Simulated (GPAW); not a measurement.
**Optical spectrum of CaCu2S2, level by level**

Aim: to see which settings the spectrum of CaCu2S2 depends on, and what each costs.

Calculated with GPAW 26.7.0; DFT, LDA, plane-wave PAW (GPAW data sets), scalar-relativistic, RPA, optical limit.

Most raw output is cut from this account.

## Step 1: The starting structure

Symmetry: P-3m1, No. 164, trigonal system. The conventional cell has a = 3.940 Å, b = 3.940 Å, c = 6.523 Å, α = 90.00°, β = 90.00°, γ = 120.00°. Nearest to Cu lie 4 S at 2.41 Å. Nearest to Ca lie 6 S at 2.81 Å. Nearest to S lie 4 Cu at 2.41 Å and 3 Ca at 2.81 Å. Farther neighbours and most contacts between anions are not listed.

## Step 2: Ground state

First the ground state: is it a metal or has it a gap?

This step: DFT, LDA, plane-wave PAW (GPAW data sets), scalar-relativistic, ground state (GPAW 26.7.0).

File gs.py:

```python
from ase import Atoms
from ase.dft.bandgap import bandgap
from gpaw import GPAW, PW, FermiDirac

atoms = Atoms(['Cu', 'Cu', 'Ca', 'S', 'S'],
              cell=[[3.939999960606, 0.000000000000, 0.000000000000],
                    [-1.969999980303, 3.412140056795, 0.000000000000],
                    [0.000000000000, 0.000000000000, 6.523000000000]],
              scaled_positions=[[0.666666666667, 0.333333333333, 0.623510000000],
                                [0.333333333333, 0.666666666667, 0.376490000000],
                                [0.000000000000, 0.000000000000, 0.000000000000],
                                [0.666666666667, 0.333333333333, 0.253700000000],
                                [0.333333333333, 0.666666666667, 0.746300000000]],
              pbc=[True, True, True])
atoms.calc = GPAW(mode=PW(500), xc='LDA', kpts={'size': (9, 9, 4), 'gamma': True},
                  occupations=FermiDirac(0.05), maxiter=150, txt='gs.txt')
print('energy (eV)', atoms.get_potential_energy())
print('Fermi level (eV)', atoms.calc.get_fermi_level())
print('valence electrons', atoms.calc.get_number_of_electrons())
print('gap (eV)', bandgap(atoms.calc, output=None)[0])
print('direct gap (eV)', bandgap(atoms.calc, direct=True, output=None)[0])
atoms.calc.write('gs.gpw')
```

Command:

```
OMP_NUM_THREADS=1 python gs.py
```

Wall time 57 s (1 thread of Arm Neoverse V2, shared host); peak memory 0.22 GiB.

Numbers from this step:

```
energy                 : -25.92 eV
Fermi energy           : 6.729 eV
gap on the k-mesh      : 0.9703 eV
direct gap on the mesh : 0.9703 eV
electrons              : 44
```

There is a gap, 0.97 eV on this mesh (points off the mesh can give less), so no carriers' term is needed.

## Step 3: Bands for the response

At the fixed density, many empty bands are solved on the mesh of the response, since the spectrum sums over them.

This step: DFT, LDA, plane-wave PAW (GPAW data sets), scalar-relativistic, bands at fixed density (GPAW 26.7.0).

File nscf.py:

```python
from ase.dft.bandgap import bandgap
from gpaw import GPAW, FermiDirac

calc = GPAW('gs.gpw').fixed_density(kpts={'size': (12, 12, 6), 'gamma': True}, nbands=58, convergence={'bands': 52},
                                    occupations=FermiDirac(0.001), txt='nscf.txt')
print('gap (eV)', bandgap(calc, output=None)[0])
print('direct gap (eV)', bandgap(calc, direct=True, output=None)[0])
print('top band over the Fermi level (eV)', min(calc.get_eigenvalues(kpt=k)[51] for k in range(len(calc.get_ibz_k_points()))) - calc.get_fermi_level())
calc.write('full.gpw', mode='all')
```

Command:

```
OMP_NUM_THREADS=1 python nscf.py
```

The job ended after 4.8 min (1 thread; peak memory 0.44 GiB).

## Step 4: Dielectric function, RPA

Transitions between filled and empty bands, summed over the zone, give the optical response, so mesh, band count and broadening shape it.

The induced potential is part of this response.

This step: DFT, LDA, plane-wave PAW (GPAW data sets), scalar-relativistic, RPA, optical limit (GPAW 26.7.0).

File df.py:

```python
from gpaw.response.df import DielectricFunction

df = DielectricFunction('full.gpw', frequencies={'type': 'nonlinear', 'domega0': 0.03, 'omega2': 8},
                        ecut=30,
                        eta=0.1,
                        nbands=52,
                        txt='df.txt')
for direction in ['x', 'z']:
    df.get_dielectric_function(xc='RPA', direction=direction, filename=f'df_{direction}.csv')
```

Command:

```
OMP_NUM_THREADS=1 python df.py
```

Elapsed: 46 s, on 1 thread; peak memory 0.31 GiB.

Numbers from this step:

* electronic dielectric constant ε∞, mean over x, y and z (by symmetry where fewer were run): 8.435

Sum at mesh points, not converged in k; values under the direct gap are tails of Lorentzian lines. Table of Im ε by photon energy; read off at these points:

```csv
photon energy (eV),E ∥ x,E ∥ z
0.00,0,0
0.50,0.101,0.0849
1.00,0.944,0.503
1.50,1.70,1.83
2.00,2.42,2.39
2.50,5.33,3.54
3.00,7.67,11.3
3.50,8.79,8.01
4.00,7.34,7.24
4.50,6.94,7.08
4.56,7.08,7.03
5.00,5.38,5.98
5.50,4.93,5.52
6.00,6.73,5.56
6.50,6.80,6.09
6.93,7.08,7.20
7.00,6.95,7.21
7.50,5.13,4.38
8.00,5.52,4.76
8.50,4.64,4.32
9.00,4.39,3.75
9.50,2.97,3.14
10.00,2.12,2.30
10.50,1.85,1.94
11.00,1.63,1.75
11.50,1.73,1.84
12.00,1.58,1.66
12.50,1.53,1.58
13.00,1.19,1.45
13.50,1.10,1.14
14.00,0.958,1.04
14.50,0.821,0.875
15.00,0.660,0.826
15.50,0.631,0.880
16.00,0.698,0.966
16.50,0.669,1.02
17.00,0.642,0.956
17.50,0.601,0.833
18.00,0.598,0.622
18.50,0.693,0.579
```

## Step 5: Bootstrap kernel with scissors of 1 eV

A long-range kernel whose strength is iterated with ε.

This step: DFT, LDA, plane-wave PAW (GPAW data sets), scalar-relativistic, linear-response TDDFT with the bootstrap kernel, optical limit (GPAW 26.7.0).

File df.py:

```python
from gpaw.response.df import DielectricFunction

df = DielectricFunction('full.gpw', frequencies={'type': 'nonlinear', 'domega0': 0.03, 'omega2': 8},
                        ecut=30,
                        eta=0.1,
                        nbands=52,
                        eshift=1,
                        txt='df.txt')
for direction in ['x']:
    df.get_dielectric_function(xc='Bootstrap', direction=direction, filename=f'df_{direction}.csv')
```

Command:

```
OMP_NUM_THREADS=1 python df.py
```

The job ended after 48 s (1 thread; peak memory 0.32 GiB).

This step gave:

* electronic dielectric constant ε∞ along x: 7.749
* main peak of Im epsilon, first axis: 4.434 eV

The runs together. Im ε against photon energy; read off at these points:

```
photon energy (eV)  base run  bootstrap kernel with scissors of 1 eV
               0.0         0                                       0
               1.0     0.944                                  0.0831
               2.0      2.42                                    1.31
               3.0      7.67                                    3.61
               3.5      8.79                                    8.18
               4.0      7.34                                    10.1
               4.4      6.44                                    10.4
               4.6      7.05                                    9.62
               5.0      5.38                                    8.01
               6.0      6.73                                    5.55
               7.0      6.95                                    7.18
               8.0      5.52                                    6.59
               9.0      4.39                                    5.22
              10.0      2.12                                    3.94
              11.0      1.63                                    1.94
              12.0      1.58                                    1.53
              13.0      1.19                                    1.51
              14.0     0.958                                    1.14
              15.0     0.660                                   0.915
              16.0     0.698                                   0.636
              17.0     0.642                                   0.684
              18.0     0.598                                   0.630
```

ε∞ along x goes from 8.41 to 7.75, at about the same cost with the bands' step included (this step alone took 48 s, against 46 s). Kernel and scissors change together here, so their effects are mixed. The two runs hold different numbers of directions, so their times don't compare closely.

## Step 6: Fewer bands

Against step 4, at the same geometry, the band count changes.

How many empty bands does the window need?

This step: DFT, LDA, plane-wave PAW (GPAW data sets), scalar-relativistic, RPA, optical limit (GPAW 26.7.0).

File df.py:

```python
from gpaw.response.df import DielectricFunction

df = DielectricFunction('full.gpw', frequencies={'type': 'nonlinear', 'domega0': 0.03, 'omega2': 8},
                        ecut=30,
                        eta=0.1,
                        nbands=32,
                        txt='df.txt')
for direction in ['x']:
    df.get_dielectric_function(xc='RPA', direction=direction, filename=f'df_{direction}.csv')
```

Command:

```
OMP_NUM_THREADS=1 python df.py
```

Elapsed: 22 s, on 1 thread; peak memory 0.31 GiB.

Numbers from this step:

* electronic dielectric constant ε∞ along x: 8.094

The runs together. The Im ε by photon energy; read off at these points:

```
photon energy (eV)  base run  fewer bands
               0.0         0            0
               1.0     0.944        0.941
               2.0      2.42         2.41
               3.0      7.67         7.62
               3.5      8.79         8.74
               4.0      7.34         7.32
               4.6      7.05         7.07
               5.0      5.38         5.40
               6.0      6.73         6.71
               7.0      6.95         7.16
               8.0      5.52         5.53
               9.0      4.39            -
              10.0      2.12            -
              11.0      1.63            -
              12.0      1.58            -
              13.0      1.19            -
              14.0     0.958            -
              15.0     0.660            -
              16.0     0.698            -
              17.0     0.642            -
              18.0     0.598            -
```

ε∞ along x goes from 8.41 to 8.09, at about the same cost with the bands' step included (this step alone took 22 s, against 46 s). The two runs hold different numbers of directions, so their times don't compare closely.

## Step 7: Broadening, 0.3 eV

The broadening is typed; it stands in for lifetimes and for the finite mesh, and it sets peak heights.

Changes to df.py since step 6:

```diff
@@ -4,4 +4,4 @@
                         ecut=30,
-                        eta=0.1,
-                        nbands=32,
+                        eta=0.3,
+                        nbands=52,
                         txt='df.txt')
```

Command:

```
OMP_NUM_THREADS=1 python df.py
```

Run time: 50 s. Hardware: 1 thread; peak memory 0.31 GiB.

Read-outs, printed or worked out from the files:

* electronic dielectric constant ε∞ along x: 8.349

The runs together. Table of Im ε by photon energy; read off at these points:

```
photon energy (eV)  base run  broadening, 0.3 eV
               0.0         0                   0
               1.0     0.944               0.832
               2.0      2.42                2.69
               3.0      7.67                6.80
               3.5      8.79                7.49
               4.0      7.34                6.90
               4.6      7.05                6.36
               5.0      5.38                5.61
               6.0      6.73                6.02
               7.0      6.95                6.14
               8.0      5.52                5.07
               9.0      4.39                4.05
              10.0      2.12                2.31
              11.0      1.63                1.75
              12.0      1.58                1.59
              13.0      1.19                1.25
              14.0     0.958               0.987
              15.0     0.660               0.731
              16.0     0.698               0.706
              17.0     0.642               0.658
              18.0     0.598               0.618
```

ε∞ along x goes from 8.41 to 8.35, at about the same cost with the bands' step included (this step alone took 50 s, against 46 s). The two runs hold different numbers of directions, so their times don't compare closely.

## Step 8: ALDA kernel

The adiabatic LDA kernel adds short-range exchange and correlation to the response; in crystals it binds no excitons.

This step: DFT, LDA, plane-wave PAW (GPAW data sets), scalar-relativistic, linear-response TDDFT with the ALDA kernel, optical limit (GPAW 26.7.0).

File df.py:

```python
from gpaw.response.df import DielectricFunction

df = DielectricFunction('full.gpw', frequencies={'type': 'nonlinear', 'domega0': 0.03, 'omega2': 8},
                        ecut=30,
                        eta=0.1,
                        nbands=52,
                        txt='df.txt')
for direction in ['x']:
    df.get_dielectric_function(xc='ALDA', direction=direction, filename=f'df_{direction}.csv')
```

Command:

```
OMP_NUM_THREADS=1 python df.py
```

Wall time 49 s (1 thread); peak memory 0.49 GiB.

Numbers from this step:

```
electronic dielectric constant ε∞ along x : 8.562
```

The runs together. The Im ε by photon energy; read off at these points:

```
photon energy (eV)  base run  ALDA kernel
              0.00         0            0
              0.50     0.101        0.101
              1.00     0.944        0.938
              1.50      1.70         1.69
              2.00      2.42         2.41
              2.50      5.33         5.43
              3.00      7.67         7.82
              3.50      8.79         8.97
              4.00      7.34         7.47
              4.50      6.94         7.04
              4.56      7.08         7.20
              5.00      5.38         5.48
              5.50      4.93         5.07
              6.00      6.73         7.01
              6.50      6.80         7.11
              6.93      7.08         7.32
              7.00      6.95         7.15
              7.50      5.13         5.32
              8.00      5.52         5.79
              8.50      4.64         4.83
              9.00      4.39         4.49
              9.50      2.97         2.97
             10.00      2.12         2.15
             10.50      1.85         1.88
             11.00      1.63         1.67
             11.50      1.73         1.79
             12.00      1.58         1.63
             12.50      1.53         1.55
             13.00      1.19         1.22
             13.50      1.10         1.13
             14.00     0.958        0.973
             14.50     0.821        0.841
             15.00     0.660        0.684
             15.50     0.631        0.677
             16.00     0.698        0.748
             16.50     0.669        0.705
             17.00     0.642        0.672
             17.50     0.601        0.623
             18.00     0.598        0.648
             18.50     0.693        0.712
```

ε∞ along x goes from 8.41 to 8.56, at about the same cost with the bands' step included (this step alone took 49 s, against 46 s). The two runs hold different numbers of directions, so their times don't compare closely.

## Step 9: Coarser mesh, 6×6×6

The spectrum is a sum over the zone, so the mesh is the first thing to converge.

This step: DFT, LDA, plane-wave PAW (GPAW data sets), scalar-relativistic, bands at fixed density (GPAW 26.7.0).

Changes to nscf.py since step 3:

```diff
@@ -3,3 +3,3 @@
 
-calc = GPAW('gs.gpw').fixed_density(kpts={'size': (12, 12, 6), 'gamma': True}, nbands=58, convergence={'bands': 52},
+calc = GPAW('gs.gpw').fixed_density(kpts={'size': (6, 6, 6), 'gamma': True}, nbands=58, convergence={'bands': 52},
                                     occupations=FermiDirac(0.001), txt='nscf.txt')
```

Command:

```
OMP_NUM_THREADS=1 python nscf.py
```

Wall time 1.7 min (1 thread); peak memory 0.26 GiB.

Against step 3 (now k-mesh 6×6×6), the gap on the k-mesh stays at 0.97 eV.

## Step 10: Dielectric function on the coarser mesh, 6×6×6

This step: DFT, LDA, plane-wave PAW (GPAW data sets), scalar-relativistic, RPA, optical limit (GPAW 26.7.0).

Changes to df.py since step 8:

```diff
@@ -8,2 +8,2 @@
 for direction in ['x']:
-    df.get_dielectric_function(xc='ALDA', direction=direction, filename=f'df_{direction}.csv')
+    df.get_dielectric_function(xc='RPA', direction=direction, filename=f'df_{direction}.csv')
```

Command:

```
OMP_NUM_THREADS=1 python df.py
```

Wall time 18 s (1 thread); peak memory 0.3 GiB.

This step gave:

| Item | Value |
| --- | --- |
| electronic dielectric constant ε∞ along x | 9.296 |

The sum runs over mesh points 0.31 Å⁻¹ apart with no interpolation, so peaks are partly noise of the mesh; over so small a direct gap single mesh points weigh heavily, so ε∞, n and their changes from run to run can be far off.

The Im ε has structure finer than the step of the table below, so its rows give means over 1 eV, whole bins alone (the curve runs from 0 to 18.9 eV). Peaks (eV: height): base run 3.5: 8.83, 6.9: 7.08; dielectric function on the coarser mesh, 6×6×6 1.0: 3.40, 2.1: 6.76, 2.9: 8.78, 3.3: 8.86, 3.9: 7.63, 4.6: 7.55, 7.0: 6.74.

The runs together. Table of Im ε by photon energy; means over each step:

```csv
photon energy (eV),base run,"dielectric function on the coarser mesh, 6×6×6"
1,0.714,1.57
2,2.62,3.35
3,7.52,7.99
4,7.39,6.99
5,5.76,6.10
6,6.15,5.96
7,6.34,6.33
8,5.16,5.32
9,4.15,4.01
10,2.21,2.29
11,1.70,1.64
12,1.60,1.61
13,1.24,1.23
14,0.959,1.00
15,0.687,0.678
16,0.680,0.645
17,0.643,0.648
18,0.617,0.636
```

ε∞ along x goes from 8.41 to 9.30, in 35 % of the base run's time with the bands' step included (this step alone took 18 s, against 46 s). The two runs hold different numbers of directions, so their times don't compare closely.

## Step 11: Runs side by side

Times include the step that made the bands; memory is that of the last step alone.

Times are for 1 thread of Arm Neoverse V2, shared host. The series side by side:

```csv
no.,run,electronic dielectric constant ε∞ along x,time,memory (GiB)
1,"dielectric function, RPA",8.410,5.6 min,0.31
2,bootstrap kernel with scissors of 1 eV,7.749,5.6 min,0.32
3,fewer bands,8.094,5.2 min,0.31
4,"broadening, 0.3 eV",8.349,5.6 min,0.31
5,ALDA kernel,8.562,5.6 min,0.49
6,"dielectric function on the coarser mesh, 6×6×6",9.296,2 min,0.3
```

## Step 12: Results

```
electronic dielectric constant ε∞, mean over x, y and z (by symmetry where fewer were run) (RPA) : 8.43
```

ε∞ moves most in “dielectric function on the coarser mesh, 6×6×6, E ∥ x” (+11 %), “bootstrap kernel with scissors of 1 eV, E ∥ x” (-8 %) and “fewer bands, E ∥ x” (-4 %). It changes by under 1 % in “broadening, 0.3 eV, E ∥ x”. On the mesh the gap is 0.97 eV and the least direct gap 0.97 eV. Across the runs of step 11 the electronic dielectric constant ε∞ along x runs from 7.75 (bootstrap kernel with scissors of 1 eV) to 9.30 (dielectric function on the coarser mesh, 6×6×6), while the wall time spans a factor of 2.9. In the base spectrum excitons and phonon-assisted transitions are missing; LDA gaps are as a rule too small, which pulls the onset down and ε∞ up. Long-range and bootstrap kernels model the attraction of electron and hole only roughly. The curves end at 19 eV, about where the summed bands run out. In this version of GPAW the matrix elements of the optical limit are incomplete, which can lower ε − 1 by up to a tenth where first-row anions or d states rule, and shift it by more in d metals. In the base run the sum runs over mesh points 0.16 Å⁻¹ apart with no interpolation, so peaks are partly noise of the mesh; over so small a direct gap single mesh points weigh heavily, so ε∞, n and their changes from run to run can be far off.

[Machine, clock and banner lines and Python warnings are left out of the logs.]

[Logs are printed without paths, hosts, clocks, repeated set-up lines and the standing remarks that a program may print on its own settings, such as how far it seeks lower states.]

[Hosts, paths, dates, database ids (printed as entryN), source tags and the programs' standing remarks are cut or masked in the printed files.]
